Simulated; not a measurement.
# Levels of theory for the phonons of HfB (Fm-3m)

Wanted: the same phonon run on HfB (Fm-3m) at several levels of theory.

Program: an electronic-structure code. Level of theory: DFT PBEsol, scalar-relativistic, plane waves, PAW, in the first sound run; inputs show where later runs differ. Results are calculated unless marked as measured.

## Step 1: The starting structure

It takes space group Fm-3m (No. 225, cubic). The conventional cell has a = 4.620 Å, b = 4.620 Å, c = 4.620 Å, α = 90.00°, β = 90.00°, γ = 90.00°. Nearest to Hf lie 6 B at 2.31 Å. B has 6 Hf at 2.31 Å nearest. Farther neighbours are not listed.

## Step 2: Rough relaxation

A rough relaxation comes first, because large forces or stress need no tight tolerances yet.

Contents of input.yaml:

```yaml
crystal:
  lattice:
    - [0.0, 2.31, 2.31]
    - [2.31, 0.0, 2.31]
    - [2.31, 2.31, 0.0]
  atoms:
    - { symbol: Hf, position: [0.5, 0.5, 0.5] }
    - { symbol: B, position: [0.0, 0.0, 0.0] }
kpoints:
  mp_grid: { grid: [8, 8, 8] }
hamiltonian:
  xc: pbesol
scf:
  occupations: { method: gaussian, width: 0.1 }
output:
  forces: true
  stress: true
  eigenvalues: true
relax:
  adjacent_minimum: "off"
  f_tol: 0.05
  max_steps: 80
  cell: { stress_tol: 0.5 }
```

Started as:

```console
dft run input.yaml --threads 4 --pin off --max-ram 7168MiB --backend cpu --events-out ev --progress --plain --runs-dir out
```

Numbers of over 12 decimals in the logs are rounded to 6 here.

Output:

```text
The last accepted step is kept in <dir> (removed where the run ends without a failure and the disk answers)
Engine: dft, x86_64-unknown-linux-gnu
Pseudopotentials: kind: paw
Pseudopotential: Hf, paw, valence charge 26, recommended cutoff 420 eV (normal), Hf.paw
Pseudopotential: B, paw, valence charge 3, recommended cutoff 420 eV (normal), B.paw
Functional definition: PBEsol
  exchange = pbesol_x
[...]
--- Relaxed structure (4 steps of the walk, 4 accepted, 1 SCFs on fresh bases) ---
  F+E_penalty+E_count = -15751.55519692 eV   max|allowed force component| = 2.107e-29 eV/Å   (the final SCF, on the basis selected at the relaxed cell)
  cell:  # Å, volume = 27.4232 Å³
    - [0, 2.393478, 2.393478]
    - [2.393478, 0, 2.393478]
    - [2.393478, 2.393478, 0]
  atoms:
    - { symbol: Hf, position: [0.5, 0.5, 0.5] }
    - { symbol: B, position: [0, 0, 0] }
[key lines of the parts left out:]
SCF converged after 4 iterations
Free energy (F): -15751.555197 eV
Fermi energy:    17.472001 eV
P = ⅓ Tr σ = 0.1165 GPa (1.165 kbar)
```

Elapsed: 1.2 s, on 4 threads of Intel Xeon 6975P-C (Granite Rapids), shared host; peak memory 0.37 GiB.

Relaxation path:

```tsv
step	energy less that of the first step (eV)	largest force component (eV/Å)	pressure (GPa)	volume (Å³)
1	0.0000	0.0000	23.53	24.65
2	-0.1650	0.0000	-6.05	28.44
3	-0.1848	0.0000	-0.91	27.57
4	-0.1853	0.0000	0.05	27.42
5*	-0.1879	0.0000	0.12	27.42
```

Relaxation steps marked * repeat the geometry before them on a plane-wave basis chosen anew for their cell, so energy and pressure can jump there.

Forces are held to the 48 operations that the run works with; a distortion that breaks them can't arise in this run.

```tsv
conventional cell, symmetrised	before	after	change
a (Å)	4.620	4.787	+3.6 %
b (Å)	4.620	4.787	+3.6 %
c (Å)	4.620	4.787	+3.6 %
volume (Å³/atom)	12.33	13.71	+11.2 %
```

The relaxed structure:

```xyz
2
Lattice="0.0000 2.3935 2.3935 2.3935 0.0000 2.3935 2.3935 2.3935 0.0000" Properties=species:S:1:pos:R:3 pbc="T T T"
Hf    2.3935    2.3935    2.3935
B     0.0000    0.0000    0.0000
```

Numbers from this step:

| Item | Value |
| --- | --- |
| pressure | 0.1165 GPa |
| volume per atom | 13.71 Å³ |
| gap on the k-mesh | 0 eV |

In this step the volume went from 12.33 to 13.71 Å³/atom.

## Step 3: Relaxation

Harmonic phonons are second derivatives at a point where the forces vanish, and they are wanted at zero stress, so atoms and cell are relaxed first.

input.yaml, the sections that differ from step 2:

```yaml
crystal:
  lattice:
    - [0.0, 2.3934782249, 2.3934782249]
    - [2.3934782249, 0.0, 2.3934782249]
    - [2.3934782249, 2.3934782249, 0.0]
  atoms:
    - { symbol: Hf, position: [0.5, 0.5, 0.5] }
    - { symbol: B, position: [0.0, 0.0, 0.0] }
kpoints:
  mp_grid: { grid: [14, 14, 14] }
relax:
  adjacent_minimum: "off"
  f_tol: 0.005
  max_steps: 80
  cell: { stress_tol: 0.05 }
# hamiltonian, scf, output: as in step 2
```

Output:

```text
[...]
Crystal: 2 atoms, lattice volume = 27.423 Å³
Basis set: ecut = 420 eV, 531 PW (Γ), exchange–correlation on 48×48×48 points (8 copies of the dense FFT grid, shifted against one another)
Bands: 19, of which v1, the nominal top of the filled ones, is band 15 counted from 1 (14 counted from 0)
Symmetry: 48 space group operations
[...]
k-points: 104 of 2744
[...]
k-point 103: bands = [... 11 lower, 11.8437, 16.0271, 16.0475, 16.2962, 21.8069, 22.9271, 24.2790, 24.3518]
--- Relaxed structure (3 steps of the walk, 3 accepted, 1 SCFs on fresh bases) ---
[...]
cell:  # Å, volume = 27.4364 Å³
    - [0, 2.393863, 2.393863]
    - [2.393863, 0, 2.393863]
    - [2.393863, 2.393863, 0]
  atoms:
    - { symbol: Hf, position: [0.5, 0.5, 0.5] }
    - { symbol: B, position: [0, 0, 0] }
[key lines of the parts left out:]
SCF converged after 4 iterations
Free energy (F): -15751.562325 eV
Fermi energy:    17.413294 eV
P = ⅓ Tr σ = 0.0004 GPa (0.004 kbar)
```

Elapsed: 1.9 s, on 4 threads; peak memory 0.44 GiB.

Little changed from the start: no atom moved by 0.005 Å and no cell edge by 0.1 %.

This step gave:

```yaml
pressure: 3.80e-4 GPa
volume_per_atom: 13.72 Å³
```

In this step the volume went from 13.71 to 13.72 Å³/atom.

## Step 4: Relaxing to small forces for the phonons

Phonons need a cell at rest on their own settings, so the relaxation is repeated with tight tolerances on forces and stress on the k mesh and occupations of the first response run.

Contents of input.yaml:

```yaml
crystal:
  lattice:
    - [0.0, 2.3938630719, 2.3938630719]
    - [2.3938630719, 0.0, 2.3938630719]
    - [2.3938630719, 2.3938630719, 0.0]
  atoms:
    - { symbol: Hf, position: [0.5, 0.5, 0.5] }
    - { symbol: B, position: [0.0, 0.0, 0.0] }
kpoints:
  mp_grid: { grid: [16, 16, 16] }
hamiltonian:
  xc: pbesol
scf:
  occupations: { method: methfessel_paxton, width: 0.15 }
output:
  forces: true
  stress: true
  eigenvalues: true
relax:
  adjacent_minimum: "off"
  f_tol: 0.001
  max_steps: 60
  cell: { stress_tol: 0.01 }
```

Output:

```text
[...]
Crystal: 2 atoms, lattice volume = 27.436 Å³
Basis set: ecut = 420 eV, 537 PW (Γ), exchange–correlation on 48×48×48 points (8 copies of the dense FFT grid, shifted against one another)
Bands: 19, of which v1, the nominal top of the filled ones, is band 15 counted from 1 (14 counted from 0)
Symmetry: 48 space group operations
[...]
k-points: 145 of 4096
[...]
k-point 144: bands = [... 11 lower, 11.9093, 16.0285, 16.0285, 16.1609, 22.3888, 22.3888, 24.3051, 24.3599]
--- Relaxed structure (3 steps of the walk, 3 accepted, 1 SCFs on fresh bases) ---
[...]
cell:  # Å, volume = 27.4287 Å³
    - [0, 2.393637, 2.393637]
    - [2.393637, 0, 2.393637]
    - [2.393637, 2.393637, 0]
  atoms:
    - { symbol: Hf, position: [0.5, 0.5, 0.5] }
    - { symbol: B, position: [0, 0, 0] }
[key lines of the parts left out:]
SCF converged after 6 iterations
Free energy (F): -15751.563835 eV
Fermi energy:    17.398539 eV
P = ⅓ Tr σ = -0.0002 GPa (-0.002 kbar)
```

It took 2.5 s on 4 threads; peak memory 0.47 GiB.

Little changed from the start: no atom moved by 0.005 Å and no cell edge by 0.1 %.

Numbers from this step:

* pressure: -2.44e-4 GPa
* volume per atom: 13.71 Å³

The forces vanish by symmetry and the pressure is 0.000 GPa, within the tolerances set. The cell now holds 13.71 Å³/atom.

## Step 5: Phonons at this level, cutoff 420 eV, level PBEsol, PAW

Phonons at the base level, against which the other rungs are read.

Contents of input.yaml:

```yaml
crystal:
  lattice:
    - [0.0, 2.3936365599, 2.3936365599]
    - [2.3936365599, 0.0, 2.3936365599]
    - [2.3936365599, 2.3936365599, 0.0]
  atoms:
    - { symbol: Hf, position: [0.5, 0.5, 0.5] }
    - { symbol: B, position: [0.0, 0.0, 0.0] }
kpoints:
  mp_grid: { grid: [16, 16, 16] }
hamiltonian:
  xc: pbesol
scf:
  occupations: { method: methfessel_paxton, width: 0.15 }
output:
  eigenvalues: true
phonons:
  method: dfpt
  qmesh: [2, 2, 2]
  temperatures: { t_max: 1000, t_step: 50 }
  qpath:
    path:
      - [[0.0, 0.0, 0.0], [0.5, 0.0, 0.5], [0.625, 0.25, 0.625]]
      - [[0.375, 0.375, 0.75], [0.0, 0.0, 0.0], [0.5, 0.5, 0.5], [0.5, 0.25, 0.75], [0.5, 0.0, 0.5]]
    npoints: 10
```

Output:

```text
[...]
Crystal: 2 atoms, lattice volume = 27.429 Å³
Basis set: ecut = 420 eV, 531 PW (Γ), exchange–correlation on 48×48×48 points (8 copies of the dense FFT grid, shifted against one another)
Bands: 19, of which v1, the nominal top of the filled ones, is band 15 counted from 1 (14 counted from 0)
Symmetry: 48 space group operations
k-points: 145 of 4096
[...]
SCF iter   1: F=—  HF=-15751.567449 eV  |F-HF|=—  |Δ(HF+E_count)|=         —  Δρ=5.46e-3  dr2=1.13e-2  ethr=1.77e-3  ⟨swp⟩=4.1  Hψ=10774  notcnv=0
[...]
SCF iter   9: F=-15751.563835 eV  HF=-15751.563835 eV  |F-HF|=0.00e0  |Δ(HF+E_count)|=  1.47e-10  S|Δr|=    0.00e0  Δρ=1.40e-7  dr2=3.00e-12  ethr=1.00e-12  ⟨swp⟩=4.9  Hψ=14065  notcnv=0
SCF 1 converged in 9 iterations: F = -15751.563835 eV  dr2 = 3.00e-12
[...]
phonons: the bands overlap, so this run is a metal and interpolates without the dipole-dipole term. If the crystal is really an insulator or semiconductor, its LO-TO splitting is missing
NSCF: frozen V_eff on 145 k-points
[...]
DFPT response loops at q = (0, 0, 0) (fractional): preconditioner auto → Kerker (q_TF=auto, 2.754 Å⁻¹) (partly filled bands, converged f_vac=0.000); β = 1.00, the filter's whole step (`scf.mixing.beta` (0.50) is not read by the response loops under this deck's `scf.mixing.preconditioner`; to damp them name `kerker` or `kerker_dos`, under which they read `scf.mixing.beta`, and type it under 1.00, their step now; both keys bind the ground state too); Broyden in place of MSR1
[...]
SCF converged after 9 iterations
[...]
Free energy (F): -15751.563835 eV
[...]
Internal energy: -15751.565222 eV  (E = F + TS)
E sigma→0 (E₀):  -15751.564182 eV
Entropy (-TS):   0.001387 eV (0.694 meV/atom)
Fermi energy:    17.398539 eV
[...]
--- Band table (eV; the first three rows and the last of 145) ---
  k-point 0: bands = [... 11 lower, 8.1898, 19.4191, 19.4191, 19.4191, 21.1392, 21.1392, 21.1392, 21.1711]
  k-point 1: bands = [... 11 lower, 8.2897, 19.0515, 19.3597, 19.3597, 20.2706, 20.2706, 21.3233, 22.2982]
  k-point 2: bands = [... 11 lower, 8.5828, 18.2645, 18.8293, 18.8293, 20.1280, 20.1280, 21.6158, 23.5597]
  k-point 144: bands = [... 11 lower, 11.9093, 16.0285, 16.0285, 16.1609, 22.3888, 22.3888, 24.3051, 24.3599]
--- Phonons (Γ-DFPT): 2 representative perturbations + reference (Σ response iterations 6) ---
  ASR residual: 9.825e-6 → 0.000e0 eV/Å²; symmetrization residual: 1.484e-8 eV/Å²
  ASR residual per site (eV/Å²): 3.11e-6 9.83e-6
  Γ frequencies (cm⁻¹): 0.00 0.00 0.00 469.60 469.60 469.60
--- Phonons (arbitrary-q DFPT): 3 irreducible q on the 2×2×2 mesh ---
  q = [0.0000, 0.0000, 0.0000] (star 1, of the zone-centre solve; hermiticity 3.59e-9, symmetrization 1.03e-12): -0.00 -0.00 0.00 469.60 469.60 469.60
  q = [0.0000, 0.0000, -0.5000] (star 4, 2 solved perturbations on 1098 of 4096 k-point pairs; hermiticity 1.84e-8, symmetrization 9.22e-9): 146.61 148.28 148.28 461.74 461.74 497.12
  q = [0.0000, -0.5000, -0.5000] (star 3, 4 solved perturbations in 1940 linear systems a pass and spin channel, the states on 621 of 4096 k-point pairs; hermiticity 5.87e-8, symmetrization 2.87e-9): 120.69 120.69 159.26 488.73 488.73 575.85
  sum rule: each row above includes the acoustic sum rule's correction from the zone centre's row sums; it moved no ω² by more than (0.50 cm⁻¹)²
  mesh force constants: q→R imaginary residual 2.77e-17; ASR residual 9.825e-6 → 0.000e0 eV/Å²; symmetrization residual 8.882e-15 eV/Å²
  interpolated dispersion: 62 rows × 6 modes
  density of states and harmonic sums: on the 22×22×22 q-mesh, interpolated from the force constants of a 2×2×2 supercell (no non-analytic term)
  largest difference from the sums on the solved wave vectors: F 7.62e-2 eV, S 1.08e-4 and C_V 3.23e-5 eV/K
  zero-point energy: 0.115498 eV/cell   skipped modes (ω ≤ 0): 3   left out of the sums: 4.70e-5 of the cell's modes: C_V's classical limit lies that fraction below 3 k_B per atom; for a crystal, a wire or a layer, F and S can be off by more, and a phonons.interpolated_qmesh denser along its periods is the remedy for the sampling
```

Run time: 36 s. Hardware: 4 threads; peak memory 1.8 GiB.

Numbers from this step:

* sum-rule residual before enforcement: 9.83e-6 eV/Å²
* lowest frequency on the path: 0 cm⁻¹
* point group: m-3m
* highest frequency on the path or at a solved wavevector: 575.9 cm⁻¹
* mean frequency: 310.5 cm⁻¹
* Debye temperature (second moment): 668 K
* logarithmic mean frequency: 250.2 cm⁻¹
* highest optical mode at the zone centre (no LO-TO term): 469.6 cm⁻¹
* lowest optical zone-centre mode: 469.6 cm⁻¹
* lowest mode on the q mesh (acoustic modes at Γ apart): 120.7 cm⁻¹
* zero-point energy per atom: 57.75 meV
* heat capacity at 300 K: 20.08 J/(mol atoms K)
* vibrational entropy at 300 K: 23.14 J/(mol atoms K)
* edges of the widest gap between branches, on path and mesh: 159.5, 461.7 cm⁻¹

Patterns of degenerate modes are one choice out of their space. The modes at Γ (shares of kinetic energy by element, %):

```tsv
mode	frequency (cm⁻¹)	symmetry	Hf %	B %
1	0.0	acoustic	94	6
2	0.0	acoustic	94	6
3	0.0	acoustic	94	6
4	469.6	T1u	6	94
5	469.6	T1u	6	94
6	469.6	T1u	6	94
```

Displacements in mode 4 (469.6 cm⁻¹), the largest set to 1:
```
Hf1  0.00  0.01 -0.06
B2   0.00 -0.09  1.00
```

Interpolated from a 2×2×2 q mesh, rough between the solved points. Phonon branches along the path, in cm⁻¹:

```tsv
point	branch 1	branch 2	branch 3	branch 4	branch 5	branch 6
Γ	0	0	0	470	470	470
halfway	85	85	145	471	471	509
X	121	121	159	489	489	576
halfway	126	126	157	487	490	568
U	139	139	149	482	494	546
jump to K	139	139	149	482	494	546
halfway	92	131	131	468	474	488
Γ	0	0	0	470	470	470
halfway	105	105	106	466	466	483
L	147	148	148	462	462	497
halfway	143	144	148	470	495	510
W	142	142	148	472	526	526
halfway	127	135	154	481	498	560
X	121	121	159	489	489	576
```

The phonon branches as a text plot (rows in cm⁻¹):

```
    564 |         *******                                    ****
    540 |        *       ***                               **
    516 |      **           *                        ********
    492 |   ***   ****************          ***********      ****
    468 |*********         ***********************************
    444 |
    420 |
    396 |
    372 |
    348 |
    324 |
    300 |
    276 |
    252 |
    228 |
    204 |
    180 |
    156 |      ****************                 *****************
    132 |    **      ************            ***     ************
    108 |   *   *****          * *          *
     84 |  *   *                ****       *
     60 |   ***                   ***     *
     36 | **                        **  **
     12 |**                          ****
         Γ           X  U|K            Γ         L        W     X
```

Acoustic zeros apart, the lowest mode solved is real, 121 cm⁻¹.

## Step 6: Relaxation at the next level, cutoff 420 eV, level LDA, PAW

LDA is the simplest rung. It overbinds, so a smaller cell is to be expected. The cell is relaxed at this level first, starting from the base cell; the level goes from PBEsol, PAW to LDA, PAW.

This step: DFT LDA, scalar-relativistic, plane waves, PAW.

input.yaml, the sections that differ from step 5:

```yaml
hamiltonian:
  xc: lda
output:
  forces: true
  stress: true
  eigenvalues: true
relax:
  adjacent_minimum: "off"
  f_tol: 0.001
  max_steps: 60
  cell: { stress_tol: 0.01 }
# crystal, kpoints, scf: as in step 5
# phonons: removed
```

Output:

```text
[...]
Crystal: 2 atoms, lattice volume = 27.429 Å³
Basis set: ecut = 420 eV, 531 PW (Γ)
Bands: 19, of which v1, the nominal top of the filled ones, is band 15 counted from 1 (14 counted from 0)
Symmetry: 48 space group operations
[...]
k-points: 145 of 4096
[...]
k-point 144: bands = [... 11 lower, 12.2619, 16.3660, 16.3660, 16.4388, 22.7511, 22.7511, 24.7445, 24.7790]
--- Relaxed structure (5 steps of the walk, 5 accepted, 2 SCFs on fresh bases) ---
[...]
cell:  # Å, volume = 26.7617 Å³
    - [0, 2.374076, 2.374076]
    - [2.374076, 0, 2.374076]
    - [2.374076, 2.374076, 0]
  atoms:
    - { symbol: Hf, position: [0.5, 0.5, 0.5] }
    - { symbol: B, position: [0, 0, 0] }
[key lines of the parts left out:]
SCF converged after 5 iterations
Free energy (F): -15627.482354 eV
Fermi energy:    17.685539 eV
P = ⅓ Tr σ = 0.0001 GPa (0.001 kbar)
```

Wall time 4.5 s (4 threads); peak memory 0.46 GiB; 16 s of CPU time.

Step by step:

```tsv
step	energy less that of the first step (eV)	largest force component (eV/Å)	pressure (GPa)	volume (Å³)
1	0.0000	0.0000	-4.44	27.43
2	-0.0032	0.0000	4.10	26.21
3	-0.0098	0.0000	-0.14	26.78
4	-0.0098	0.0000	0.00	26.76
5*	-0.0094	0.0000	-0.02	26.76
6	-0.0094	0.0000	0.00	26.76
7*	-0.0094	0.0000	0.00	26.76
```

Relaxation steps marked * repeat the geometry before them on a plane-wave basis chosen anew for their cell, so energy and pressure can jump there.

The run keeps the 48 symmetry operations that it works with, so distortions that break them were not tested.

```tsv
conventional cell, symmetrised	before	after	change
a (Å)	4.787	4.748	-0.8 %
b (Å)	4.787	4.748	-0.8 %
c (Å)	4.787	4.748	-0.8 %
volume (Å³/atom)	13.71	13.38	-2.4 %
```

The relaxed structure:

```
Hf B
1.0
     0.00000    2.37408    2.37408
     2.37408    0.00000    2.37408
     2.37408    2.37408    0.00000
Hf B
1 1
Direct
  0.50000 0.50000 0.50000
  0.00000 0.00000 0.00000
```

Numbers from this step:

```
pressure        : 7.25e-5 GPa
volume per atom : 13.38 Å³
```

The volume is 13.38 Å³/atom, -2.4 % against the base level.

The cell shrank by 2.4 % in volume.

## Step 7: Phonons at this level, cutoff 420 eV, level LDA, PAW

Phonons at this level's own cell.

Contents of input.yaml:

```yaml
crystal:
  lattice:
    - [0.0, 2.3740760403, 2.3740760403]
    - [2.3740760403, 0.0, 2.3740760403]
    - [2.3740760403, 2.3740760403, 0.0]
  atoms:
    - { symbol: Hf, position: [0.5, 0.5, 0.5] }
    - { symbol: B, position: [0.0, 0.0, 0.0] }
kpoints:
  mp_grid: { grid: [16, 16, 16] }
hamiltonian:
  xc: lda
scf:
  occupations: { method: methfessel_paxton, width: 0.15 }
output:
  eigenvalues: true
phonons:
  method: dfpt
  qmesh: [2, 2, 2]
  temperatures: { t_max: 1000, t_step: 50 }
  qpath:
    path:
      - [[0.0, 0.0, 0.0], [0.5, 0.0, 0.5], [0.625, 0.25, 0.625]]
      - [[0.375, 0.375, 0.75], [0.0, 0.0, 0.0], [0.5, 0.5, 0.5], [0.5, 0.25, 0.75], [0.5, 0.0, 0.5]]
    npoints: 10
```

Output:

```text
[...]
Crystal: 2 atoms, lattice volume = 26.762 Å³
Basis set: ecut = 420 eV, 531 PW (Γ), exchange–correlation on 48×48×48 points (8 copies of the dense FFT grid, shifted against one another)
Bands: 19, of which v1, the nominal top of the filled ones, is band 15 counted from 1 (14 counted from 0)
Symmetry: 48 space group operations
k-points: 145 of 4096
[...]
k-point 144: bands = [... 11 lower, 12.2619, 16.3660, 16.3660, 16.4388, 22.7511, 22.7511, 24.7445, 24.7790]
[...]
ASR residual: 8.988e-6 → 0.000e0 eV/Å²; symmetrization residual: 3.058e-7 eV/Å²
  ASR residual per site (eV/Å²): 8.99e-6 5.25e-6
  Γ frequencies (cm⁻¹): 0.00 0.00 0.00 474.60 474.60 474.60
--- Phonons (arbitrary-q DFPT): 3 irreducible q on the 2×2×2 mesh ---
[...]
interpolated dispersion: 62 rows × 6 modes
[...]
[key lines of the parts left out:]
SCF converged after 10 iterations
Free energy (F): -15627.482354 eV
Fermi energy:    17.685539 eV
```

Elapsed: 35 s, on 4 threads; peak memory 1.7 GiB.

The highest optical mode at the zone centre (no LO-TO term) is 474.6 cm⁻¹, +5.0 cm⁻¹ against the base run, at a volume -2.4 % from the base. Acoustic zeros apart, the lowest mode solved is real, 122 cm⁻¹.

(Continued in part 2 of 3.)

[Logs are printed without paths, hosts, clocks, repeated set-up lines and the standing remarks that a program may print on its own settings, such as how far it seeks lower states.]

[Hosts, paths, dates, database ids (printed as entryN), source tags and the programs' standing remarks are cut or masked in the printed files.]
